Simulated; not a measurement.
# The vacancy V_O (site 2) in ZrO2 (Pca2_1) at charge −1, part 2 of 2

Aim: the structure, spin and electronic states of V_O (site 2) in ZrO2 (Pca2_1) with charge −1. The model is a cell of 96 host atoms with 1 O taken out.

Plane-wave PAW DFT, PBEsol; relaxation and single points of a defect supercell at fixed charge in a uniform background.

So far: Set-up; Geometry, PBEsol.

**3. Levels and charges at this geometry**

Level of this step: plane-wave PAW DFT, PBEsol; single point of a charged defect supercell on the structure relaxed with PBEsol; PAW set soft_1.

The relaxed structure is kept and the sampling changed to a 2×2×2 shifted mesh. This run also reports how far each state near the gap is spread, and the spin density at the nuclei.

The sampling is now a 2×2×2 shifted mesh.

The input, qm1_M1.point/input.yaml:

```yaml
crystal:
  checkpoint: "../qm1_M1.relax.run"
  host: checkpoint
total_charge: -1
basis:
  ecutwfc: 420
  xc_grid: 2
hamiltonian:
  xc: pbesol
  pseudopotentials: { kind: paw, paw: { folder: soft_1 }, xc_functional: pbe }
kpoints:
  mp_grid: { grid: [2, 2, 2], shift: [0.5, 0.5, 0.5] }
magnetization:
  spin_polarized: true
  initial_magnetization: 1
  spin_locking: { lock_magnetization: hard }
scf:
  occupations: { method: fermi_dirac, width: 0.01 }
  max_iter: 60
output:
  forces: true
  eigenvalues: true
  charged_corrections:
    epsilon: [5.41, 5.73, 5.43]
    static_epsilon: [22.67, 29.02, 27.41]
    defect_position: [0.268601, 0.730942, 0.500039]
  eigenstates: { localisation: true }
  populations: true
  efg: {}
  band_densities: [{ bands: [v1, v1] }, { bands: [c1, c1] }]
  write_density: true
  write_potential: true
  volumetric_format: npy
checkpoint:
  read: "../qm1_M1.relax.run"
  write: "../qm1_M1.point.run"
  compress: false
  write_wavefunctions: false
  write_every: 100000
```

Started as:

```console
> dft run input.yaml --threads 8 --pin off --max-ram 15073MiB --backend cpu --events-out ev --progress --plain --runs-dir out
```

Numbers of over 12 decimals in the logs are rounded to 6 here.

Output:

```text
[...]
crystal.checkpoint: the structure is that of <dir>, a `relax` run, at its step 9: its result, under pbesol at a charge of -1 e; 95 atoms read, 0 with a starting moment; crystal.structure_sha256 for this input is
Zr: output.efg is read without spin–orbit coupling, which moves field gradients at and beside such atoms by some per cent and up to a factor of two; PAW files take it under magnetization.noncollinear and magnetization.spin_orbit
[...]
Crystal: 95 atoms, lattice volume = 1076.888 Å³
Basis set: ecut = 420 eV, 21045 PW (Γ), exchange–correlation on 144×160×144 points (8 copies of the dense FFT grid, shifted against one another)
Bands: 477, of which v1, the nominal top of the filled ones, is band 382 counted from 1 (381 counted from 0)
Symmetry: 1 space group operations
[...]
k-points: 4 of 8 (time reversal used)
[...]
Stability of the state it starts from, as read at its close in the collinear treatment: not read negative (Ritz values of 1 − χ₀K, real part plus size of imaginary part, from 1.1 to 1.7, by its mixing steps under no symmetry); [...]
Starting moments: Σ|m| = 1 μB on 95 of 95 sites; this step starts from the density that it was given
[...]
iter 1 solved again at ethr=1.92e-7 eV; its pass at ethr=3.10e-3 eV (dr2=1.47e-3 eV) is discarded
[...]
SCF iter   7: F=-167605.080062 eV  HF=-167605.080062 eV  |F-HF|=6.32e-9  |Δ(HF+E_count)|=   1.16e-8  Δρ=6.19e-7 (↑6.19e-7 ↓5.97e-7)  dr2=1.28e-8  dr2_m=4.47e-10  M=1.000 μB ∫|m|=1.071 μB  ethr=9.25e-12  ⟨swp⟩=8.0  Hψ=19912  notcnv=0
SCF 1 converged in 7 iterations: F = -167605.080062 eV  dr2 = 1.28e-8
[...]
SCF converged after 7 iterations
[...]
Magnetization: 1.0000 μB (382.0000 up, 381.0000 down)
Absolute magnetization: 1.0784 μB (∫|ρ↑−ρ↓|, with the PAW one-centre terms)
[...]
Per-site moments (μB) at R_I (Å): [(0.083088, 0.866712), (0.00176771, 0.838195), (0.00330634, 0.833819), [... 92 left out ...]
Free energy (F): -167605.080062 eV
[...]
Internal energy: -167605.080062 eV  (E = F + TS)
E sigma→0 (E₀):  -167605.080062 eV
Fermi energy:    14.714759 (↑ 14.753209, ↓ 14.160910) eV
[...]
--- Forces (eV/Å), atoms counted from 1 ---
  atom   1  Zr    -0.02014957     0.03402150    -0.01190429
  atom   2  Zr    -0.01141078    -0.01821769    -0.00501265
  [... 1 atom left out ...]
  atom   4  Zr     0.01501837    -0.01835744    -0.02425496
  [... 4 atoms left out ...]
  atom   9  O      0.01392074    -0.00702847    -0.00140839
  [... 19 atoms left out ...]
  atom  29  Zr    -0.02487224    -0.00326928     0.00996002
  [... 2 atoms left out ...]
  atom  32  Zr     0.00024375     0.01161109     0.03344347
  atom  33  O      0.02180069    -0.01354708     0.01320416
  [... 7 atoms left out ...]
  atom  41  O     -0.01584312    -0.00009880     0.00227343
  [... 1 atom left out ...]
  atom  43  O      0.02104084    -0.00174083    -0.00585273
  [... 46 atoms left out ...]
  atom  90  O     -0.00640312     0.01979588     0.00833392
  [... 1 atom left out ...]
  atom  92  O     -0.00323353    -0.02194818    -0.00548349
  [... 3 atoms left out ...]
  max |Σ_I F_I| component: 1.15e-5 eV/Å
--- PAW observables at the nuclei: V_zz in 10²¹ V/m², potentials from the cell's mean, atoms counted from 1 ---
  atom   1  Zr V_zz =    +3.404590   η = 0.9612   by run symmetry: allowed
            electrostatic potential = -5926.960858 V   contact ρ = 507897.419613 e/Å³   contact ρ_s (e/Å³): all electrons -0.260817, valence -0.123552
  [... 4 lines on atoms farther from the defect left out ...]
  atom   4  Zr V_zz =    +8.511009   η = 0.2365   by run symmetry: allowed
[...]
atom   9  O  V_zz =    +1.325247   η = 0.6900   by run symmetry: allowed
[...]
atom  29  Zr V_zz =    +6.323356   η = 0.2875   by run symmetry: allowed
[...]
atom  32  Zr V_zz =    +5.919164   η = 0.4570   by run symmetry: allowed
[...]
atom  33  O  V_zz =    +1.640775   η = 0.7316   by run symmetry: allowed
[...]
atom  41  O  V_zz =    -1.961286   η = 0.2040   by run symmetry: allowed
[...]
atom  43  O  V_zz =    +2.398660   η = 0.3054   by run symmetry: allowed
[...]
atom  90  O  V_zz =    +1.809112   η = 0.5645   by run symmetry: allowed
[...]
atom  92  O  V_zz =    +1.556066   η = 0.8529   by run symmetry: allowed
[...]
F Makov-Payne    = n/a  (the rows are of the electrons' constant alone; dft place-levels tells what screens the charge)
[...]
--- Band table (eV; the first three rows and the last of 8) ---
[...]
[... further k-points left out ...]
--- Löwdin populations: 95 sites ---
  site symbol       q [e]    m [muB]
     0     Zr     10.8234     0.2360
     1     Zr     10.5930     0.0050
  [... 1 atom left out ...]
     3     Zr     10.8174     0.2017
  [... 4 atoms left out ...]
     8      O      6.6497     0.0027
  [... 19 atoms left out ...]
    28     Zr     10.7617     0.0928
  [... 2 atoms left out ...]
    31     Zr     10.8658     0.1764
    32      O      6.6628    -0.0003
  [... 7 atoms left out ...]
    40      O      6.6381    -0.0054
  [... 1 atom left out ...]
    42      O      6.6583     0.0002
  [... 46 atoms left out ...]
    89      O      6.6396     0.0023
  [... 1 atom left out ...]
    91      O      6.6667     0.0002
  [... 3 atoms left out ...]
  spilling = 0.004277 (of n_electrons = 763.000000)
--- Band densities, each state counted as filled ---
  window                                       electrons  max residual (eV)  cut levels
  bands: [v1, v1]                    1.000000 + 1.000000             4.9e-4           0
  bands: [c1, c1]                    1.000000 + 1.000000             3.1e-4           0
```

Run time: 3.8 min. Hardware: 8 threads of Arm Neoverse V2, shared host; peak memory 9.4 GiB; 30 min of CPU time.

In the SCF lines HF is the Harris–Foulkes energy and dr2 the Hartree energy of the density residual, in eV; the loop may stop once dr2 is under the threshold and the program's other checks hold. Hψ counts applications of the Hamiltonian.

Under PBEsol at a 2×2×2 shifted mesh the largest force component on this structure is 0.03 eV/Å.

States next to the filling edge at the first k-point, on the run's own zero (eigenstates.tsv). The participation number counts the atoms that a state is spread over, of 95; bands count from 0.

| spin | band | energy (eV) | occupation | participation | largest share on | share |
| --- | --- | --- | --- | --- | --- | --- |
| down | 375 | 10.747 | 1.00 | 23.2 | O12 | 0.09 |
| down | 376 | 10.788 | 1.00 | 21.4 | O35 | 0.11 |
| down | 377 | 10.806 | 1.00 | 34.9 | O12 | 0.07 |
| down | 378 | 10.898 | 1.00 | 36.4 | O18 | 0.05 |
| down | 379 | 10.918 | 1.00 | 39.9 | O12 | 0.05 |
| down | 380 | 13.469 | 1.00 | 8.4 | Zr32 | 0.21 |
| down | 381 | 14.875 | 0.00 | 19.9 | Zr1 | 0.12 |
| down | 382 | 14.966 | 0.00 | 58.0 | Zr5 | 0.04 |
| down | 383 | 14.999 | 0.00 | 58.9 | Zr4 | 0.04 |
| down | 384 | 15.049 | 0.00 | 53.4 | Zr74 | 0.04 |
| down | 385 | 15.066 | 0.00 | 53.6 | Zr48 | 0.04 |
| up | 376 | 10.786 | 1.00 | 22.5 | O35 | 0.11 |
| up | 377 | 10.802 | 1.00 | 36.1 | O12 | 0.07 |
| up | 378 | 10.895 | 1.00 | 35.9 | O18 | 0.05 |
| up | 379 | 10.914 | 1.00 | 39.7 | O12 | 0.05 |
| up | 380 | 13.294 | 1.00 | 8.5 | Zr32 | 0.21 |
| up | 381 | 14.573 | 1.00 | 13.2 | Zr1 | 0.16 |
| up | 382 | 14.945 | 0.00 | 58.1 | Zr5 | 0.04 |
| up | 383 | 14.975 | 0.00 | 58.5 | Zr4 | 0.04 |
| up | 384 | 15.028 | 0.00 | 53.8 | Zr74 | 0.05 |
| up | 385 | 15.054 | 0.00 | 55.3 | Zr48 | 0.04 |
| up | 386 | 15.104 | 0.00 | 51.4 | Zr26 | 0.04 |

Under PBEsol at the first k-point of a 2×2×2 shifted mesh, the highest filled state is spin up, spread over 13 of 95 atoms, and the lowest empty one, 0.30 eV above it, is spin down, spread over 20 of 95 atoms.

Löwdin populations of the atoms near the centre, and their excess over far atoms of the same element, which can also hold differences between inequivalent host sites (the log counts sites from 0):

| atom | distance from the centre (Å) | electrons | excess |
| --- | --- | --- | --- |
| Zr4 | 2.04 | 10.817 | 0.227 |
| Zr32 | 2.08 | 10.866 | 0.275 |
| Zr1 | 2.18 | 10.823 | 0.233 |
| Zr29 | 2.26 | 10.762 | 0.171 |
| O33 | 2.46 | 6.663 | -0.004 |
| O9 | 2.49 | 6.650 | -0.017 |
| O41 | 2.50 | 6.638 | -0.029 |
| O43 | 2.65 | 6.658 | -0.009 |

The largest moments in the atoms' spheres: Zr1 0.08, Zr4 0.07, Zr32 0.06, Zr29 0.03, O11 0.01, Zr77 0.01 μB.

Contact couplings A = (2/3) μ0 ge μB gN μN ρs / (2S h), for each element's most abundant magnetic isotope:

| atom | isotope | distance from the centre (Å) | contact spin density (e/Å³) | A (MHz) |
| --- | --- | --- | --- | --- |
| Zr1 | 91Zr | 2.18 | -0.261 | 16.1 |
| Zr4 | 91Zr | 2.04 | -0.238 | 14.7 |
| Zr29 | 91Zr | 2.26 | 0.198 | -12.3 |
| O11 | 17O | 3.27 | 0.127 | -11.4 |
| Zr32 | 91Zr | 2.08 | -0.125 | 7.7 |
| Zr76 | 91Zr | 4.02 | 0.0910 | -5.6 |
| Zr77 | 91Zr | 4.54 | -0.0577 | 3.6 |
| O37 | 17O | 4.24 | 0.0388 | -3.5 |
| O42 | 17O | 2.82 | 0.0302 | -2.7 |
| Zr3 | 91Zr | 4.50 | -0.0300 | 1.9 |

Spin density in the bc plane at fractional x = 0.269, through the centre, with atoms of Zr and O within 0.45 Å of it.

Ten even steps from '0' (-0.004 e/Å³) to '9' (0.063 e/Å³), each cell a mean:
```
00000000000000000000000000000000
00000000000000000000000000000000
00000000000000000000000000000000
00000000000000000000000000000000
00000000000000000000000000000000
00000000000000000000000000111000
00000000000000000000000011133100
00000000000000000011000000134100
00000000000000000010011101112321
00000000000000000001222100012211
00000000000000000002332100058410
00000000000000000012332001489621
00000000000000000012221013687421
00000000000000000011221025775310
00100000000000000011111025653100
00000000000000000001110012321000
00000000000000000000000000100111
00000000000000000000000110000010
00000000000000000000011010000000
00000000000000000000110000110110
00000000000000000000000000001211
00000000000000000000000000001000
00000000000000000000000000011100
00000000000000000000000000001000
```
Columns run along b (11.4 Å), rows up along c (10.1 Å). Atoms in or near the plane, at fractional coordinates: Zr at (0.87, 0.12), O at (0.73, 0.26), O at (0.27, 0.25), O at (0.27, 0.00), O at (0.03, 0.05), O at (0.73, 0.00), Zr at (0.86, 0.62), O at (0.73, 0.74), O at (0.27, 0.75), O at (0.27, 0.50), O at (0.04, 0.55).

Valence density in the bc plane at fractional x = 0.269, through the centre, with atoms of Zr and O within 0.45 Å of it. It is the smooth field of the valence electrons, not physical close to the nuclei.

Ten even steps from '_' (0.0 e/Å³) to '@' (7.2 e/Å³), each cell a mean:
```
____________..--**==..______________________--##++..____________
____......______....__......__________________....______________
____::--::____________::----..__________________________________
____..::::____________..::::..______________________________..__
______________..::..________________________..::..________......
____________..--++--______________________..++%%==..________..__
____________..--==::______________________..++##==..____________
________________..__________________________..::..__..::::::____
____________________________________________________::==++==..__
..--::..______________________......________________::==++==..__
--**++::______..--::__________::::..__________________::::..____
..----..____..==%%**..________....______________________________
____..________--**==..__________________________________________
____......______....__......____________________________________
____..--::____________..----..__________________________________
____..::::____________..::::..__________________________________
______________..::..________________________::==::________......
____________..--**--..____________________..**@@++..________..__
____________..--==::______________________..==++--..____________
________________..____________________________..____..::--::..__
____________________________________________________::++++==::__
..--::..______________________......________________..==++==..__
--**++..______..--::________..::::..________..--::..__..::..____
..----..____..==%%**..________....________..++@@**::____________
```
Columns run along b (11.4 Å), rows up along c (10.1 Å). Atoms in or near the plane, at fractional coordinates: Zr at (0.87, 0.12), O at (0.73, 0.26), O at (0.27, 0.25), O at (0.27, 0.00), O at (0.03, 0.05), O at (0.73, 0.00), Zr at (0.86, 0.62), O at (0.73, 0.74), O at (0.27, 0.75), O at (0.27, 0.50), O at (0.04, 0.55).

Electrostatic potential energy in the bc plane at fractional x = 0.269, through the centre, with atoms of Zr and O within 0.45 Å of it. With pseudopotentials it is smooth inside the atoms' cores, unlike the true potential.

Ten even steps from '0' (-33 eV) to '9' (17 eV), each cell a mean:
```
98778884127877899999983127999999
87434788777422589999998679999999
85101589986200379999999999999999
86212589986300479999999999999889
98655787578655789999997579999768
99888873148888899999972027999889
99999984259999999988972027877789
99999998899999999877887677511268
99999888999999998765789996200037
64489988999999987766789997200037
41269996459999865788899998521368
63479983016999988999999999877789
98778884127877899999999999999999
87534688777533589999999999999999
86201479986200379999999999999999
86211589986300379999999999999999
98655787578655789999984359999878
99888873138888899999961027998889
99999984258999999988873248866689
99999998899999999877788888510158
99999989999999998765689987200027
64589989999999977766789987200027
41269986459999855788886457631368
63479972016999988999972015877789
```
Columns run along b (11.4 Å; values clipped at the 3rd and 97th percentile), rows up along c (10.1 Å). Atoms in or near the plane, at fractional coordinates: Zr at (0.87, 0.12), O at (0.73, 0.26), O at (0.27, 0.25), O at (0.27, 0.00), O at (0.03, 0.05), O at (0.73, 0.00), Zr at (0.86, 0.62), O at (0.73, 0.74), O at (0.27, 0.75), O at (0.27, 0.50), O at (0.04, 0.55).

From the caveats of place-levels on the PBEsol run of this state at a 2×2×2 shifted mesh, each cut to its opening words:

- charge −1 (1 μB): it parts from the run at its places by a charge that spreads by about 1.8 Å along one vector (1.7 Å or more is wide), by its potential at epsilon [5.41, 5.73, [...]
- charge −1 (1 μB): its displacements don't fall off away from the defect: farther atoms stand 0.016 Å off the host's places

**4. Outcome**

```
charge                                                                 : −1
total moment                                                           : 1.00 μB, locked in the input
energy gained in the first finished relaxation of this state as set up : 1.90 eV, from the randomly displaced start
largest displacement from the ideal sites                              : 0.15 Å
atoms nearest to the centre                                            : Zr 2.04, Zr 2.08, Zr 2.18, Zr 2.26, O 2.46, O 2.49, O 2.50 Å
correction by place-levels, image charge and alignment (PBEsol)        : 0.14 eV
highest filled state at the first k-point                              : spin up, spread over 13 of 95 atoms
lowest empty state at the first k-point                                : 0.30 eV above it, spin down, spread over 20 of 95 atoms
largest contact hyperfine coupling                                     : 16.1 MHz (91Zr, Zr1)
```

**Reading.** At charge −1 the cell relaxes by 1.90 eV from its start (a figure that depends in part on that start) in its first finished relaxation; after the last one (PBEsol) atoms stand up to 0.15 Å from the ideal sites; at the first k-point the highest filled state is spread over 13 of 95 atoms and the lowest empty one lies 0.30 eV above it. place-levels (PBEsol) holds charge −1 at 1 μB, and puts (0/−1) at 3.73 eV above the valence top, with a gap of 3.86 eV. The energy fell by 1.904 eV from the randomly displaced start; against the sites as typed, O11 ends farthest off, by 0.15 Å, once the mean shift is taken out. Against a neutral run at the same places, place-levels reads the difference in charge as wide (1.79 Å where it is widest against the cell, wide from 1.75 Å); the carrier so read can be that of either run. Limits: PBEsol makes the gap too small and tends to spread out bound carriers.

[Logs are printed without paths, hosts, clocks, repeated set-up lines and the standing remarks that a program may print on its own settings, such as how far it seeks lower states.]

[Hosts, paths, dates, database ids (printed as entryN), source tags and the programs' standing remarks are cut or masked in the printed files.]

[A defect's name tells the site on which it was built; relaxed atoms can leave that site.]

[For some hosts the program warned that the k-mesh of the response run may be too coarse for force constants and the static dielectric constant; such warnings are not shown here.]
